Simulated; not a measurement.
# Monolayer MgWBr4O: surface electronic structure, part 4 of 5

Wanted: the bands by layer, the work function or ionisation potential, and valence spectra of monolayer MgWBr4O.

DFT, PBE, plane-wave PAW, default files, scalar-relativistic (the session's first sound run).

So far, work function, upper face (eV): step 3 (relaxation) 4.68.

## (4) Bands by layer (continued)

The intensity has structure finer than the step of the table below, so its rows give means over 2 eV, whole bins alone (the curve runs from -22.7 to 1.43 eV). Peaks (eV: height): Br K-beta valence -3.6: 100.0; Br K-beta valence, E along x -3.8: 93.9; Br K-beta valence, E along y -3.4: 111; Br K-beta valence, E along z -3.8: 97.6; Br L3-N1 -15.7: 100.0.

Shapes are the site's partial DOS without matrix elements, which overweights lines from ligand s bands. Table of intensity by emission energy less the core level's binding energy, zero at the Fermi level; means over each step; 7 of 11 lines; values in % of the unpolarised maximum:

```tsv
emission energy less the core level's binding energy (eV)	Br K-beta valence	Br K-beta valence, E along x	Br K-beta valence, E along y	Br K-beta valence, E along z	Br L3-N1	Mg L2,3	O K
-20	1.07	1.06	1.06	1.09	5.49	6.15	0.217
-18	1.42	1.39	1.38	1.47	19.4	6.85	0.249
-16	1.99	1.95	1.90	2.12	80.1	47.0	0.575
-14	2.75	2.74	2.65	2.85	35.0	6.08	0.592
-12	4.25	4.29	4.10	4.37	7.72	1.50	1.18
-10	7.84	7.95	7.45	8.12	3.30	1.64	9.19
-8	18.9	19.5	17.3	20.0	2.38	18.3	40.9
-6	52.7	56.4	45.9	55.8	3.48	72.3	80.3
-4	93.5	89.9	98.1	92.5	2.43	38.5	32.9
-2	60.2	56.0	69.9	54.6	0.914	4.20	8.85
0	20.4	19.6	22.5	18.8	0.575	8.41	1.43
```

Recipe: projected DOS times atomic cross section and asymmetry factor (unpolarised light, 90° from the beam), occupied states only, Fermi edge at 77 K, a Lorentzian width of 0.2 eV growing by 0.05 eV per eV of binding energy, and a resolution of 0.15 eV. Each atom is damped by exp[−depth/(λ cos θ)], θ = 60° from the normal, λ from the universal curve. Curves are cut 10 eV under the photon energy, above any shell that the free atom's threshold puts out of reach, or at the lower edge of the window: 11.2 eV at 21.2 eV, 22.7 eV at 150 eV, 22.7 eV at 250 eV, 22.7 eV at 1486.7 eV and 22.7 eV at 8047.8 eV. A star in tables and legends marks shells that hold the states left over by the projection (0.8 % of the filled ones), a stand-in for orbitals that the files don't project on. Matrix elements of the solid and inelastic losses aren't modelled, nor non-dipole terms, which matter above 3 keV.

How the area divides among the shells (%):

```tsv
shell	21.2 eV	150 eV	250 eV	1486.7 eV	8047.8 eV
Br 4s	0.0	23.6	24.8	27.3	51.9
Br 4p	72.3	31.2	45.9	50.6	31.5
O 2s	0.0	15.2	13.4	4.5	2.2
O 2p	11.1	26.4	13.0	0.7	0.1
W 5d	16.4	2.7	2.0	16.1	12.8
```

Regions along c: top from 11.2 to 15.9 Å, middle from 9.1 to 10.5 Å, bottom from 3.7 to 8.2 Å. The top region's edge passes close to a layer, so the weights are only a guide.

States with weight above 0.08 nearest the zero at S of the zone, within the window kept, -7.9 to 5.8 eV (levels that the program groups as degenerate share a row):

```tsv
E (eV)	weight, total	weight, top	weight, middle	weight, bottom
-3.40	1.00	0.06	0.13	0.65
-3.28	1.00	0.31	0.13	0.30
-3.11	1.00	0.61	0.07	0.09
-2.58	1.00	0.15	0.10	0.49
-0.01	1.00	0.07	0.51	0.15
1.45	1.00	0.01	0.81	0.06
2.00	1.00	0.03	0.72	0.04
2.22	1.00	0.14	0.49	0.13
3.17	1.00	0.25	0.37	0.13
3.44	1.00	0.18	0.41	0.20
```

States with weight above 0.08 nearest the zero at Γ of the zone, within the window kept, -7.9 to 5.8 eV (levels that the program groups as degenerate share a row):

```tsv
E (eV)	weight, total	weight, top	weight, middle	weight, bottom
-2.96	1.00	0.59	0.09	0.09
-2.59	1.00	0.10	0.12	0.49
-2.58	1.00	0.31	0.14	0.24
-2.48	1.00	0.13	0.12	0.46
-0.26	1.00	0.10	0.62	0.04
-0.22	1.00	0.05	0.50	0.16
0.61	1.00	0.03	0.65	0.18
2.22	1.00	0.19	0.44	0.12
2.60	1.00	0.24	0.32	0.24
2.88	1.00	0.17	0.45	0.14
```

States with weight above 0.08 nearest the zero at N of the zone, within the window kept, -7.9 to 5.8 eV (levels that the program groups as degenerate share a row):

```tsv
E (eV)	weight, total	weight, top	weight, middle	weight, bottom
-3.15	1.00	0.33	0.22	0.26
-3.10	1.00	0.76	0.09	0.00
-2.87	1.00	0.22	0.10	0.43
-2.68	1.00	0.27	0.20	0.23
-2.36	1.00	0.19	0.09	0.45
-0.27	1.00	0.10	0.59	0.05
0.04	1.00	0.08	0.52	0.15
0.64	1.00	0.04	0.66	0.17
1.91	1.00	0.16	0.47	0.14
2.81	1.00	0.17	0.46	0.14
```

States with weight above 0.08 nearest the zero at P of the zone, within the window kept, -7.9 to 5.8 eV (levels that the program groups as degenerate share a row):

```tsv
E (eV)	weight, total	weight, top	weight, middle	weight, bottom
-3.15	1.00	0.33	0.22	0.26
-3.10	1.00	0.76	0.09	0.00
-2.87	1.00	0.22	0.10	0.43
-2.68	1.00	0.27	0.20	0.23
-2.36	1.00	0.19	0.09	0.45
-0.27	1.00	0.10	0.59	0.05
0.04	1.00	0.08	0.52	0.15
0.64	1.00	0.04	0.66	0.17
1.91	1.00	0.16	0.47	0.14
2.81	1.00	0.17	0.46	0.14
```

The largest force component on a free atom is 0.079 eV/Å. The relaxation held a dispersion term that this run leaves out, so the two needn't agree; the term doesn't enter the levels. At the Fermi level the DOS is 6.31 states/eV a cell, and on the broadened curves W 5d holds 73 % of the total there.

## (5) With spin–orbit coupling

This step: DFT, PBE, plane-wave PAW, default files, with spin-orbit coupling.

Spin–orbit coupling splits and shifts levels of heavy atoms, so the bands are solved again with spinors.

Contents of input.yaml:

```yaml
crystal:
  lattice:
    - [7.1520062933, 0.0634774299, 0.0]
    - [6.1134385922, 3.7122893184, 0.0]
    - [0.0, 0.0, 19.4730590854]
  atoms:
    - { symbol: Br, position: [0.5909051883, 0.5909051883, 0.6119622804] }
    - { symbol: Br, position: [0.3247423355, 0.3247423355, 0.5766399347] }
    - { symbol: Mg, position: [0.1539440635, 0.1539440635, 0.5249681589] }
    - { symbol: O, position: [0.9898480234, 0.9898480234, 0.5082094916] }
    - { symbol: W, position: [0.4730838736, 0.4730838736, 0.4984364019] }
    - { symbol: Br, position: [0.640679111, 0.640679111, 0.4286176493] }
    - { symbol: Br, position: [0.3761664477, 0.3761664477, 0.3940172192] }
kpoints:
  mp_grid: { grid: [8, 8, 1] }
  band_path:
    path:
      - [[0.5, 0.0, 0.0], [0.0, 0.0, 0.0], [0.5, 0.5, 0.0]]
      - [[0.5, -0.5, 0.0], [0.0, 0.0, 0.0]]
    npoints: 20
scf:
  occupations: { method: fermi_dirac, width: 0.02 }
  n_extra_bands: 24
hamiltonian:
  xc: pbe
  pseudopotentials: { kind: paw_fr }
output:
  forces: true
  write_potential: true
  volumetric_format: []
  fatbands: true
efield:
  axis: 3
  dipole_correction: true
magnetization:
  noncollinear: true
  spin_orbit: true
```

Started as:

```
dft run input.yaml --threads 2 --pin off --max-ram 4096MiB --backend cpu --events-out ev --progress --plain --runs-dir out
```

Numbers of over 12 decimals in the logs are rounded to 6 here.

Log:

```text
[...]
non-collinear run that drives no moment, with spin-orbit: no starting moment large enough to seed its density (crystal.atoms[].spin), no starting occupations that ask for one, no magnetisation constraint and no magnetic field, so the semilocal B_xc is pinned to zero
Crystal: 7 atoms, lattice volume = 509.459 Å³
Basis set: ecut = 420 eV, 9933 PW (Γ), exchange–correlation on 96×96×270 points (8 copies of the dense FFT grid, shifted against one another)
Bands: 82, of which v1, the nominal top of the filled ones, is band 58 counted from 1 (57 counted from 0)
Symmetry: 2 space group operations + 2 with time reversal
[...]
k-points: 21 of 64 (time reversal used)
Projection manifold: j_resolved (fully-relativistic pseudo-atomic orbitals)
[...]
SCF iter   1: F=—  HF=-24041.880023 eV  |F-HF|=—  |Δ(HF+E_count)|=         —  Δρ=3.74e-2  dr2=7.51e0  dr2_m=0.00e0 (ungated)  ethr=3.10e-3  |M|=0.00e0 ∫|m|=0.00e0 μB  |m|>n=0.0e0 m-floor=0.0e0 τ_xc=0.0e0  β_m=1.00  p=0.000 e·Å  D=2.08e-8 V/Å  ΔV_dip=-0.00 eV  dr2_dipole=5.23e-4  V_vac-E_F(+/−)=5.05/5.05 eV  ⟨swp⟩=10.9  Hψ=10573  notcnv=0  defer=202
[...]
spin=Noncollinear: LDOS preconditioning applied to the charge; magnetization (m_x, m_y, m_z) channels mix plain (no charge-response kernel on spin).
SCF iter   2: F=—  HF=-24040.691499 eV  |F-HF|=—  |Δ(HF+E_count)|=    1.19e0  Δρ=3.23e-2  dr2=3.48e0  dr2_m=0.00e0 (ungated)  ethr=3.10e-3  |M|=0.00e0 ∫|m|=0.00e0 μB  |m|>n=0.0e0 m-floor=0.0e0 τ_xc=0.0e0  β_m=0.81  p=0.030 e·Å  D=1.06e-2 V/Å  ΔV_dip=-0.21 eV  dr2_dipole=2.26e-3  V_vac-E_F(+/−)=4.56/4.77 eV  ⟨swp⟩=3.5  Hψ=4009  notcnv=0  defer=338
[...]
SCF iter  14: F=-24039.979247 eV  HF=-24039.979247 eV  |F-HF|=9.02e-8  |Δ(HF+E_count)|=   3.46e-7  Δρ=3.24e-6  dr2=6.67e-8  dr2_m=0.00e0 (ungated)  ethr=1.72e-10  |M|=0.00e0 ∫|m|=0.00e0 μB  |m|>n=0.0e0 m-floor=0.0e0 τ_xc=0.0e0  p=0.026 e·Å  D=9.18e-3 V/Å  ΔV_dip=-0.18 eV  dr2_dipole=4.18e-9  V_vac-E_F(+/−)=4.67/4.85 eV  ⟨swp⟩=25.8  Hψ=18272  notcnv=0
SCF 1 converged in 14 iterations: F = -24039.979247 eV  dr2 = 6.67e-8
[...]
SCF converged after 14 iterations
Magnetization: |M| = 0.0000 μB,  M = (+0.0000, +0.0000, +0.0000) μB
Absolute magnetization: 0.0000 μB (∫|m|)
  site 0: m = (+0.0000, +0.0000, +0.0000) μB, |m| = 0.0000 μB  (R = 1.11 Å)
  site 1: m = (+0.0000, +0.0000, +0.0000) μB, |m| = 0.0000 μB  (R = 1.05 Å)
  site 2: m = (+0.0000, +0.0000, +0.0000) μB, |m| = 0.0000 μB  (R = 0.94 Å)
  site 3: m = (+0.0000, +0.0000, +0.0000) μB, |m| = 0.0000 μB  (R = 0.79 Å)
  site 4: m = (+0.0000, +0.0000, +0.0000) μB, |m| = 0.0000 μB  (R = 0.79 Å)
  site 5: m = (+0.0000, +0.0000, +0.0000) μB, |m| = 0.0000 μB  (R = 1.10 Å)
  site 6: m = (+0.0000, +0.0000, +0.0000) μB, |m| = 0.0000 μB  (R = 1.00 Å)
Free energy (F): -24039.979247 eV
[...]
Internal energy: -24039.967891 eV  (E = F + TS)
E sigma→0 (E₀):  -24039.973569 eV
Entropy (-TS):   -0.011356 eV (-1.622 meV/atom)
Fermi energy:    -1.065732 eV
Dipole field:    D = 0.009130 V/Å  (p = 0.025704 e·Å, saw-weighted, corrected)
Work function:   Φ+ = 4.6726 eV   Φ− = 4.8504 eV
[...]
--- Forces (eV/Å), atoms counted from 1 ---
  atom   1  Br     0.02385182     0.00678899     0.08197097
  atom   2  Br     0.01233063     0.00350969     0.09442158
  atom   3  Mg    -0.04698354    -0.01337301     0.01528231
  atom   4  O      0.02991971     0.00851610    -0.10384858
  atom   5  W     -0.02272646    -0.00646867     0.06619627
  atom   6  Br     0.00788281     0.00224370    -0.04241964
  atom   7  Br    -0.00424876    -0.00120933    -0.11156229
  max |Σ_I F_I| component: 4.06e-5 eV/Å
--- Band table (eV; the first three rows and the last of 21) ---
  k-point 0: bands = [... 54 lower, -3.4560, -3.4560, -1.4118, -1.4118, -1.1770, -1.1770, -0.3315, -0.3315, ... 20 higher]
  k-point 1: bands = [... 54 lower, -3.5693, -3.4732, -1.3999, -1.2650, -1.1298, -0.9159, -0.5894, -0.4289, ... 20 higher]
  k-point 2: bands = [... 54 lower, -3.6436, -3.5527, -1.2743, -1.1825, -0.6495, -0.4152, -0.1838, -0.0533, ... 20 higher]
  k-point 20: bands = [... 54 lower, -3.3618, -3.3618, -1.3637, -1.3637, -1.0001, -1.0001, -0.2930, -0.2930, ... 20 higher]
```

Wall time 15 min (2 threads of Arm Neoverse V2, shared host); peak memory 3.3 GiB.

This step gave:

* free energy: -24039.9792 eV
* energy at zero smearing: -24039.9736 eV
* smearing term TS: 0.01136 eV
* Fermi energy: -1.066 eV
* work function, upper face: 4.672 eV
* work function, lower face: 4.851 eV

The electronic bands at the labelled points (eV, zero at the Fermi level; # counts the bands kept):

```tsv
point	#15	#16	#17	#18	#19	#20	#21	#22
S	-2.54	-2.54	-0.01	-0.01	1.49	1.49	2.03	2.03
halfway	-2.58	-2.49	-0.21	-0.12	0.42	0.65	0.88	1.01
Γ	-2.39	-2.39	-0.35	-0.35	-0.11	-0.11	0.73	0.73
halfway	-2.35	-2.35	-0.30	-0.30	-0.01	0.00	0.75	0.76
N	-2.30	-2.30	-0.30	-0.30	0.07	0.07	0.77	0.77
jump to P	-2.30	-2.30	-0.30	-0.30	0.07	0.07	0.77	0.77
halfway	-2.57	-2.50	-0.02	-0.01	1.50	1.50	1.98	2.10
Γ	-2.39	-2.39	-0.35	-0.35	-0.11	-0.11	0.73	0.73
```

Side by side:

```tsv
quantity	this run	base run	difference
work function, upper face (eV)	4.6721	4.6772	-0.00510
work function, lower face (eV)	4.851	4.843	0.00800
```

Of the bands kept, 3 cross the Fermi level on this path (spinor bands, one electron each).

## (6) With RPBE

This step: DFT, RPBE, plane-wave PAW, default files, scalar-relativistic.

The run is repeated with RPBE on the same cell, to see how much the levels hang on the functional.

input.yaml, the sections that differ from step 5:

```yaml
kpoints:
  mp_grid: { grid: [8, 8, 1] }
scf:
  occupations: { method: fermi_dirac, width: 0.02 }
  n_extra_bands: 12
hamiltonian:
  xc: rpbe
  pseudopotentials: { kind: paw }
output:
  forces: true
  write_potential: true
  volumetric_format: []
  eigenstates:
    kpoints:
      - [0.5, 0.0, 0.0]
      - [0.46428571, 0.0, 0.0]
      - [0.42857143, 0.0, 0.0]
      - [0.39285714, 0.0, 0.0]
      - [0.35714286, 0.0, 0.0]
      - [0.32142857, 0.0, 0.0]
      # [... 40 more points ...]
      - [0.03846154, -0.03846154, 0.0]
      - [0.01923077, -0.01923077, 0.0]
    e_range: [-8.0, 6.0]
    unfold:
      supercell_matrix: [[1, 0, 0], [0, 1, 0], [0, 0, 1]]
      layers:
        axis: 3
        edges: [0.188605, 0.421822, 0.46679, 0.53919, 0.575763, 0.817374]
# crystal, efield: as in step 5
# magnetization: removed
```

Log:

```text
[...]
Crystal: 7 atoms, lattice volume = 509.459 Å³
Basis set: ecut = 420 eV, 9933 PW (Γ), exchange–correlation on 96×96×270 points (8 copies of the dense FFT grid, shifted against one another)
Bands: 41, of which v1, the nominal top of the filled ones, is band 29 counted from 1 (28 counted from 0)
Symmetry: 2 space group operations
[...]
k-points: 21 of 64 (time reversal used)
[...]
SCF iter   1: F=—  HF=-24056.311121 eV  |F-HF|=—  |Δ(HF+E_count)|=         —  Δρ=4.58e-3  dr2=1.43e-1  ethr=1.77e-3  p=-0.020 e·Å  D=-7.18e-3 V/Å  ΔV_dip=0.14 eV  dr2_dipole=1.00e-2  V_vac-E_F(+/−)=4.71/4.57 eV  ⟨swp⟩=9.9  Hψ=4930  notcnv=0  defer=14
[...]
SCF iter  13: F=-24056.288091 eV  HF=-24056.288091 eV  |F-HF|=5.58e-9  |Δ(HF+E_count)|=   1.04e-7  Δρ=2.92e-6  dr2=8.09e-8  ethr=1.72e-10  p=0.025 e·Å  D=9.04e-3 V/Å  ΔV_dip=-0.18 eV  dr2_dipole=5.34e-13  V_vac-E_F(+/−)=4.60/4.77 eV  ⟨swp⟩=22.4  Hψ=7913  notcnv=0
SCF 1 converged in 13 iterations: F = -24056.288091 eV  dr2 = 8.09e-8
[...]
SCF converged after 13 iterations
Free energy (F): -24056.288091 eV
[...]
Internal energy: -24056.277114 eV  (E = F + TS)
E sigma→0 (E₀):  -24056.282603 eV
Entropy (-TS):   -0.010977 eV (-1.568 meV/atom)
Fermi energy:    -0.974875 eV
Dipole field:    D = 0.009036 V/Å  (p = 0.025440 e·Å, saw-weighted, corrected)
Work function:   Φ+ = 4.5960 eV   Φ− = 4.7720 eV
[...]
--- Forces (eV/Å), atoms counted from 1 ---
  atom   1  Br     0.01656195     0.00471406     0.29549688
  atom   2  Br    -0.00211031    -0.00060066     0.21959996
  atom   3  Mg     0.01466042     0.00417282     0.01431577
  atom   4  O      0.00564290     0.00160615     0.04833573
  atom   5  W     -0.04516525    -0.01285547    -0.06004528
  atom   6  Br     0.03733764     0.01062748    -0.22897230
  atom   7  Br    -0.02693812    -0.00766744    -0.28870001
  max |Σ_I F_I| component: 3.08e-5 eV/Å
--- Band table (eV; the first three rows and the last of 21) ---
  k-point 0: bands = [... 25 lower, -3.5722, -3.5711, -3.4631, -1.2294, -1.1884, -0.3315, 1.2901, 1.6502, ... 8 higher]
  k-point 1: bands = [... 25 lower, -3.7833, -3.6278, -3.5005, -1.2045, -0.9397, -0.5585, 1.3423, 1.8256, ... 8 higher]
  k-point 2: bands = [... 25 lower, -3.9992, -3.7527, -3.5781, -1.1138, -0.4482, -0.1569, 1.3528, 2.1161, ... 8 higher]
  k-point 20: bands = [... 25 lower, -3.8441, -3.6671, -3.3448, -1.2464, -0.9405, -0.3054, 0.9734, 1.8825, ... 8 higher]
```

The job ended after 100 s (2 threads; peak memory 1.1 GiB).

This step gave:

- free energy: -24056.2881 eV
- energy at zero smearing: -24056.2826 eV
- smearing term TS: 0.01098 eV
- Fermi energy: -0.9749 eV
- work function, upper face: 4.596 eV
- work function, lower face: 4.772 eV

A(k,E), total over k along the path and E. Zero: Fermi level.

Values in eV⁻¹, 12 rows by 16 columns, each cell a mean:
```
1.76 2.47 2.36 3.07 3.26 3.41 4.15 3.82 3.97 3.53 2.50 2.00 2.17 2.18 2.83 3.27
0.78 1.20 1.49 1.55 1.74 1.73 1.80 2.13 1.67 1.54 1.26 0.86 0.89 1.36 1.56 1.72
1.37 1.17 1.29 1.84 1.85 1.78 1.49 1.14 0.99 0.83 0.92 1.28 1.40 1.36 1.78 1.87
2.27 1.47 0.65 0.67 0.85 0.89 0.91 0.89 0.89 0.93 1.76 2.29 1.78 0.76 0.60 0.82
0.32 0.99 1.69 1.21 0.97 1.01 1.08 1.12 1.43 1.70 0.95 0.30 0.59 1.52 1.40 0.97
0.75 0.83 0.90 1.42 1.67 1.63 1.55 1.54 1.24 0.86 0.75 0.74 0.82 0.86 1.25 1.65
0.12 0.12 0.15 0.19 0.22 0.22 0.22 0.22 0.17 0.13 0.12 0.12 0.12 0.14 0.18 0.22
2.11 2.49 3.06 3.86 4.08 4.00 3.80 3.91 3.32 2.69 2.48 2.24 2.47 2.84 3.65 4.08
3.87 3.73 3.82 3.44 3.47 3.64 3.73 3.32 3.72 4.07 4.07 3.90 3.66 3.72 3.40 3.43
3.41 3.16 2.62 2.40 2.03 2.06 2.33 2.71 2.97 3.02 3.00 3.25 3.30 2.85 2.54 2.09
1.37 1.78 2.30 2.36 2.54 2.62 2.47 2.35 2.04 1.94 1.61 1.36 1.64 2.10 2.37 2.49
1.28 0.89 0.69 0.88 0.66 0.59 0.55 0.57 0.89 0.65 0.95 1.30 1.06 0.65 0.93 0.72
```
Columns: k along the path (Å⁻¹) from 0 to 2.97 (not evenly spaced); rows upwards: E (eV) from -7.7 to 5.7.

Peaks of A(k,E) at the labelled points: for each region the eleven nearest the zero at most, each over 6 % of that point's highest, and the highest may be left out; weight and spread sum the levels within three half widths or 0.3 eV, so near peaks share levels. Peaks of the spectral function, the first 40 of 176 rows:

```tsv
point	weight on	E (eV)	A (1/eV)	weight near the peak	rms spread of levels (eV)
S	total	-3.96	5.644	3	0.154
S	total	-3.72	5.128	2	0.113
S	total	-3.32	6.977	3	0.109
S	total	-3.12	5.28	3	0.109
S	total	-2.58	4.214	1	0
S	total	-0.02	3.994	1	0
S	total	1.48	4.149	1	0
S	total	2.02	4.505	2	0.12
S	total	2.26	4.431	2	0.12
S	total	3.22	4.302	1	0
S	total	3.52	4.299	2	0.151
S	top	-4.6	1.446	0.537	0.116
S	top	-4.08	1.995	0.749	0.074
S	top	-3.96	2.062	1.106	0.153
S	top	-3.72	1.775	0.73	0.113
S	top	-3.28	1.877	0.978	0.093
S	top	-3.12	2.719	0.978	0.093
S	top	-2.58	0.689	0.151	0
S	top	-0.02	0.278	0.068	0
S	top	2.26	0.584	0.172	0.092
S	top	3.22	1.036	0.246	0
S	top	3.52	0.813	0.431	0.149
S	middle	-4.08	0.902	0.317	0.074
S	middle	-3.96	0.871	0.506	0.159
S	middle	-3.72	0.92	0.335	0.112
S	middle	-3.32	0.873	0.323	0.098
S	middle	-2.58	0.436	0.101	0
S	middle	-0.02	2.043	0.513	0
S	middle	1.48	3.338	0.815	0
S	middle	2.02	3.148	1.211	0.118
S	middle	2.24	2.268	1.211	0.118
S	middle	3.22	1.611	0.37	0
S	middle	3.52	1.75	0.779	0.151
S	bottom	-4.08	1.059	0.359	0.074
S	bottom	-3.96	0.988	0.488	0.15
S	bottom	-3.72	0.837	0.29	0.112
S	bottom	-3.38	3.265	1.049	0.077
S	bottom	-2.58	2.007	0.491	0
S	bottom	-0.02	0.624	0.156	0
S	bottom	1.48	0.252	0.059	0
```

From the Fermi level. Table of planar mean, electrostatic potential by z:

z (Å), planar mean, electrostatic potential (eV) and a bar from the least value:
```
      0.0        4.7 ##############################
      0.5        4.7 ##############################
      1.0        4.8 ##############################
      1.5        4.8 ##############################
      2.0        4.8 ##############################
      2.5        4.8 ##############################
      3.0        4.8 ##############################
      3.5        4.8 ##############################
      4.0        4.8 ##############################
      4.5        4.8 ##############################
      5.0        4.8 ##############################
      5.5        4.7 ##############################
      6.0        4.7 ##############################
      6.5        4.2 #############################
      7.0        1.8 ########################
      7.5       -3.0 ###############
      8.0       -6.4 ########
      8.5       -4.5 ############
      9.0       -3.4 ##############
      9.5       -7.3 ######
     10.0      -10.5 
     10.5       -6.4 ########
     11.0       -5.3 ##########
     11.5       -6.9 #######
     12.0       -4.0 #############
     12.5        0.8 ######################
     13.0        3.9 ############################
     13.5        4.4 #############################
     14.0        4.6 ##############################
     14.5        4.6 ##############################
     15.0        4.6 ##############################
     15.5        4.6 ##############################
     16.0        4.6 ##############################
     16.5        4.6 ##############################
     17.0        4.6 ##############################
     17.5        4.6 ##############################
     18.0        4.6 ##############################
     18.5        4.6 ##############################
     19.0        4.6 ##############################
```

Levels are drawn here with a half width of 0.08 eV, so heights of A(k,E) don't compare between steps with other widths.

Side by side:

```tsv
quantity	this run	base run	difference
work function, upper face (eV)	4.596	4.6772	-0.0812
work function, lower face (eV)	4.7719	4.843	-0.0711
```

The two runs differ clearly in the work function, upper face: 4.60 eV against 4.68 eV.

(Continued in part 5 of 5.)

[Logs are printed without paths, hosts, clocks, repeated set-up lines and the standing remarks that a program may print on its own settings, such as how far it seeks lower states.]

[Hosts, paths, dates, database ids (printed as entryN), source tags and the programs' standing remarks are cut or masked in the printed files.]

[Maps of the electrostatic potential energy from the program leave out the sawtooth potential of an applied field or a dipole correction, so their vacuum need not be flat; work functions include it.]
